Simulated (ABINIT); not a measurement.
# TlBr (Pm-3m): G0W0 with ABINIT, start to end

How does a plane-wave GW calculation on TlBr (Pm-3m) run from the first input to the gap?

Calculated with ABINIT 10.8.3; PBE and many-body steps on it, plane waves.

Most raw output is cut from this account.

## (1) The structure

Symmetry: Pm-3m, No. 221, cubic system. Conventional cell: a = 3.980 Å, b = 3.980 Å, c = 3.980 Å, α = 90.00°, β = 90.00°, γ = 90.00°. Tl has 8 Br at 3.45 Å nearest. Br has 8 Tl at 3.45 Å nearest. Farther neighbours and most contacts between anions are not listed.

The cell and positions come from the Crystallography Open Database and are kept as given unless a step says otherwise. Spin-orbit coupling is left out unless a step names it.

## (2) Ground state

This step: ABINIT 10.8.3; DFT, PBE, plane waves, norm-conserving pseudopotentials.

The ground-state density comes first.

run.abi

```
acell 3*1.0 Angstrom
rprim 
  3.980000000000 0.000000000000 0.000000000000
  0.000000000000 3.980000000000 0.000000000000
  0.000000000000 0.000000000000 3.980000000000
ntypat 2
znucl 81 35
natom 2
typat 1 2
xred 
  0.000000000000 0.000000000000 0.000000000000
  0.500000000000 0.500000000000 0.500000000000
pp_dirpath "pseudos"
pseudos "Tl.upf, Br.upf"
ecut 34
ngkpt 6 6 6
nshiftk 1
shiftk 0 0 0
kptopt 1
chksymbreak 0
nband 24
occopt 1
tolvrs 1e-10
nstep 60
prtwf 0
optforces 0
optstress 0
indata_prefix "in"
outdata_prefix "out"
tmpdata_prefix "tmp"
```

The run is started by

```
$ OMP_NUM_THREADS=1 mpirun -n 8 abinit run.abi > log
```

Elapsed: 19 s, on 8 MPI ranks of Intel Xeon Platinum 8259CL at 2.50GHz (Skylake/Cascade Lake), shared host; peak memory 0.63 GiB.

This step gave:

- total energy: -8884.3398 eV
- gap: 1.863 eV
- k of the valence top: 0.5, 0, 0
- k of the conduction bottom: 0.5, 0, 0
- least direct gap: 1.863 eV

The gap is direct, at (0.500, 0.000, 0.000).

## (3) Bands along the symmetry lines

Levels along a band path, at the cheap level, show where the edges lie and whether the meshes to come will hold them.

run.abi

```
acell 3*1.0 Angstrom
rprim 
  3.980000000000 0.000000000000 0.000000000000
  0.000000000000 3.980000000000 0.000000000000
  0.000000000000 0.000000000000 3.980000000000
ntypat 2
znucl 81 35
natom 2
typat 1 2
xred 
  0.000000000000 0.000000000000 0.000000000000
  0.500000000000 0.500000000000 0.500000000000
pp_dirpath "pseudos"
pseudos "Tl.upf, Br.upf"
ecut 34
iscf -2
irdden 1
kptopt 0
nkpt 50
kpt 
  0.00000000 0.00000000 0.00000000
  0.00000000 0.06250000 0.00000000
  0.00000000 0.12500000 0.00000000
  0.00000000 0.18750000 0.00000000
  0.00000000 0.25000000 0.00000000
  0.00000000 0.31250000 0.00000000
  0.00000000 0.37500000 0.00000000
  0.00000000 0.43750000 0.00000000
  0.00000000 0.50000000 0.00000000
  0.06250000 0.50000000 0.00000000
  0.12500000 0.50000000 0.00000000
  0.18750000 0.50000000 0.00000000
  0.25000000 0.50000000 0.00000000
  0.31250000 0.50000000 0.00000000
  0.37500000 0.50000000 0.00000000
  0.43750000 0.50000000 0.00000000
  0.50000000 0.50000000 0.00000000
  0.43750000 0.43750000 0.00000000
  0.37500000 0.37500000 0.00000000
  0.31250000 0.31250000 0.00000000
  0.25000000 0.25000000 0.00000000
  0.18750000 0.18750000 0.00000000
  0.12500000 0.12500000 0.00000000
  0.06250000 0.06250000 0.00000000
  0.00000000 0.00000000 0.00000000
  0.06250000 0.06250000 0.06250000
  0.12500000 0.12500000 0.12500000
  0.18750000 0.18750000 0.18750000
  0.25000000 0.25000000 0.25000000
  0.31250000 0.31250000 0.31250000
  0.37500000 0.37500000 0.37500000
  0.43750000 0.43750000 0.43750000
  0.50000000 0.50000000 0.50000000
  0.43750000 0.50000000 0.43750000
  0.37500000 0.50000000 0.37500000
  0.31250000 0.50000000 0.31250000
  0.25000000 0.50000000 0.25000000
  0.18750000 0.50000000 0.18750000
  0.12500000 0.50000000 0.12500000
  0.06250000 0.50000000 0.06250000
  0.00000000 0.50000000 0.00000000
  0.50000000 0.50000000 0.50000000
  0.50000000 0.50000000 0.43750000
  0.50000000 0.50000000 0.37500000
  0.50000000 0.50000000 0.31250000
  0.50000000 0.50000000 0.25000000
  0.50000000 0.50000000 0.18750000
  0.50000000 0.50000000 0.12500000
  0.50000000 0.50000000 0.06250000
  0.50000000 0.50000000 0.00000000
istwfk *1
nband 26
nbdbuf 2
tolwfr 1e-08
nstep 40
prtwf 0
prtvol 0
indata_prefix "in"
outdata_prefix "out"
tmpdata_prefix "tmp"
```

It took 21 s on 8 MPI ranks; peak memory 0.61 GiB; 2.7 min of CPU time.

This step gave:

| Item | Value |
| --- | --- |
| gap | 1.863 eV |
| k of the valence top | 0, 0.5, 0 |
| k of the conduction bottom | 0, 0.5, 0 |
| least direct gap | 1.863 eV |

The gap is 1.863 eV, as in the run before at this level.

Electronic bands along the path, in eV, zero at the top of the highest filled band:

```tsv
point	band 16	band 17	band 18	band 19	band 20	band 21	band 22	band 23
Γ	-4.65	-1.30	-1.30	-1.30	7.02	7.02	7.23	7.23
halfway	-5.10	-1.07	-1.07	-0.92	4.08	6.49	6.49	7.40
X	-5.53	-0.80	-0.80	0.00	1.86	5.77	5.77	8.02
halfway	-4.99	-2.10	-1.12	-0.76	3.40	5.11	6.39	8.68
M	-3.75	-2.93	-2.93	-0.72	4.87	4.87	7.39	7.70
halfway	-4.98	-2.18	-0.92	-0.37	3.63	5.45	6.50	8.65
Γ	-4.65	-1.30	-1.30	-1.30	7.02	7.02	7.23	7.23
halfway	-4.73	-1.84	-1.84	-0.57	4.45	4.45	4.91	9.99
R	-2.75	-1.92	-1.92	-1.92	2.15	2.15	2.15	12.81
halfway	-4.47	-2.07	-1.43	-1.39	3.49	3.64	5.83	9.76
X	-5.53	-0.80	-0.80	0.00	1.86	5.77	5.77	8.02
jump to R	-2.75	-1.92	-1.92	-1.92	2.15	2.15	2.15	12.81
halfway	-3.34	-2.49	-2.49	-1.38	3.42	3.42	4.13	9.71
M	-3.75	-2.93	-2.93	-0.72	4.87	4.87	7.39	7.70
```

## (4) Empty states on the mesh, 4×4×4 mesh, 192 bands

The sums over transitions need many empty states on a uniform mesh; this step solves for them.

run.abi

```
acell 3*1.0 Angstrom
rprim 
  3.980000000000 0.000000000000 0.000000000000
  0.000000000000 3.980000000000 0.000000000000
  0.000000000000 0.000000000000 3.980000000000
ntypat 2
znucl 81 35
natom 2
typat 1 2
xred 
  0.000000000000 0.000000000000 0.000000000000
  0.500000000000 0.500000000000 0.500000000000
pp_dirpath "pseudos"
pseudos "Tl.upf, Br.upf"
ecut 34
ngkpt 4 4 4
nshiftk 1
shiftk 0 0 0
kptopt 1
chksymbreak 0
irdden 1
istwfk *1
nband 192
prtvol 0
optdriver 6
gwr_task "HDIAGO"
paral_kgb 0
occopt 1
indata_prefix "in"
outdata_prefix "out"
tmpdata_prefix "tmp"
```

Wall time 1.7 min (8 MPI ranks); peak memory 7.5 GiB.

Numbers from this step:

- gap: 1.862 eV
- k of the valence top: 0.5, 0, 0
- k of the conduction bottom: 0.5, 0, 0
- least direct gap: 1.862 eV
- k points computed: 10
- lowest point of the top converged band, above the valence top: 101.0190 eV

On this mesh the gap is 1.862 eV.

## (5) Screening, 4×4×4 mesh, 184 bands, screening to 163.3 eV

The RPA dielectric matrix is built and inverted for each q.

This step: RPA screening on PBE, plane waves, norm-conserving pseudopotentials.

run.abi: that of step 4 with these lines changed.

```diff
@@ -20,10 +20,11 @@
 chksymbreak 0
-irdden 1
 istwfk *1
-nband 192
-prtvol 0
-optdriver 6
-gwr_task "HDIAGO"
-paral_kgb 0
 occopt 1
+irdwfk 1
+optdriver 3
+nband 184
+ecuteps 6
+inclvkb 2
+awtr 1
+symchi 1
 indata_prefix "in"
```

Run time: 86 s. Hardware: 8 MPI ranks; peak memory 2 GiB.

Numbers from this step:

```yaml
eps_infinity_with_local_fields_on_this_mesh_along_the_program_s_q_direction: 6.523
the_same_without_local_fields: 7.548
plasma_frequency: 28.83 eV
plane_waves_in_the_screening_matrix: 305
```

Local fields lower ε∞ by 14 %. On a Γ-centred mesh this coarse the value itself is usually too large, while a short band sum pulls it down.

## (6) Self-energy, 4×4×4 mesh, 184 bands, screening to 163.3 eV

The self-energy is evaluated for the states that the input lists, and the levels follow from it, in one-shot runs by the linearised quasiparticle equation.

This step: G0W0 on PBE, plane waves, norm-conserving pseudopotentials.

run.abi: that of step 5 with these lines changed.

```diff
@@ -23,8 +23,17 @@
 irdwfk 1
-optdriver 3
+optdriver 4
 nband 184
+gwcalctyp 0
+ecutsigx 34
+symsigma 1
+nkptgw 2
+kptgw 
+  0.5000000000 0.0000000000 0.0000000000
+  0.0000000000 0.0000000000 0.0000000000
+bdgw 
+  17 22
+  17 21
 ecuteps 6
-inclvkb 2
-awtr 1
-symchi 1
+irdscr 1
+ppmodel 1
 indata_prefix "in"
```

Wall time 24 s (8 MPI ranks); peak memory 1.9 GiB; 3.2 min of CPU time.

This step gave:

```yaml
g0w0_gap_on_the_points_computed: 3.462 eV
starting_gap_on_the_mesh: 1.862 eV
k_of_the_valence_top: 0.5, 0, 0
k_of_the_conduction_bottom: 0.5, 0, 0
z_at_the_valence_top: 0.807
z_at_the_conduction_bottom: 0.832
least_direct_g0w0_gap_on_the_computed_points: 3.462 eV
```

The gap on the mesh goes from 1.86 eV to 3.46 eV, a correction of +1.60 eV.

Limits: finite bands, cutoff and mesh; no spin-orbit coupling; coarse k mesh. v1 is the top filled band, c1 the lowest empty one. Levels before and after the correction, in eV, zero at the valence-band top of each column:

```tsv
	conduction bottom	valence top
Kohn-Sham	1.86	0.00
G0W0	3.46	0.00
```

```tsv
	level	energy (eV)
Kohn-Sham	(0.5 0 0) v3-v2	-0.802
Kohn-Sham	(0.5 0 0) v1	0.000
Kohn-Sham	(0.5 0 0) c1	1.862
Kohn-Sham	(0.5 0 0) c2-c3	5.772
G0W0	(0.5 0 0) v3-v2	-1.135
G0W0	(0.5 0 0) v1	0.000
G0W0	(0.5 0 0) c1	3.462
G0W0	(0.5 0 0) c2-c3	7.789
```

## (7) Where the time went

Times are wall times on 8 MPI ranks of Intel Xeon Platinum 8259CL at 2.50GHz (Skylake/Cascade Lake), shared host, good to a factor of about two.

```tsv
step	time	share	memory (GiB)
ground state	19 s	8 %	0.63
bands along the symmetry lines	21 s	8 %	0.61
empty states on the mesh	1.7 min	40 %	7.5
screening	86 s	34 %	2.0
self-energy	24 s	10 %	1.9
```

## (8) Results

- PBE gap: 1.86 eV, direct
- G0W0 gap on the mesh: 3.46 eV
- GW settings: 4×4×4 mesh, 184 bands, screening to 163.3 eV, Godby-Needs plasmon pole
- known limits: not at the basis limit; no spin-orbit coupling; coarse k mesh

G0W0 moves the gap on the mesh from 1.86 eV to 3.46 eV (+1.60 eV), with Z of 0.81 and 0.83 at the edges. Local fields lower the RPA ε∞ on this mesh from 7.55 to 6.52; a Γ-centred mesh this coarse tends to raise both, most where the direct gap is narrow, while a short band sum lowers them. Only 2 of the mesh's irreducible points were corrected, so a valley elsewhere could overtake. Bands and cutoff are finite, so the gap is not at the basis limit. The miss can reach some tenths of an eV and take either sign; the mesh is an error of its own. In the G0W0 run levels were corrected at 2 k points alone, so a gap called «on the mesh» is the least over those, and an edge elsewhere would be missed. The 4×4×4 mesh is coarse for this cell, which bears on the long-range parts of exchange and screening. Where an edge is built on 6p states of lead, bismuth or thallium, scalar-relativistic gaps usually stand too wide, by a few tenths to over one eV. The many-body steps are scalar-relativistic: spin-orbit coupling is not in them.

[Paths, hosts, dates, memory and timing lines, banners, echoed tables and standing remarks are left out of the program output.]

[Logs are printed without paths, hosts, clocks, repeated set-up lines and the standing remarks that a program may print on its own settings, such as how far it seeks lower states.]

[Runs of the session that timed out or met a known fault of the program may be left out.]

[Hosts, paths, dates, database ids (printed as entryN), source tags and the programs' standing remarks are cut or masked in the printed files.]

[G0W0 gaps are taken among the corrected bands and points alone; a level outside them can change the order at an edge.]

[Where the unnamed code stands beside ABINIT at settings called matched, ABINIT's density can come from a denser mesh and the files from another edition; pairs whose starting gaps differed by over 0.03 eV were left out, so agreement reads better than it is.]
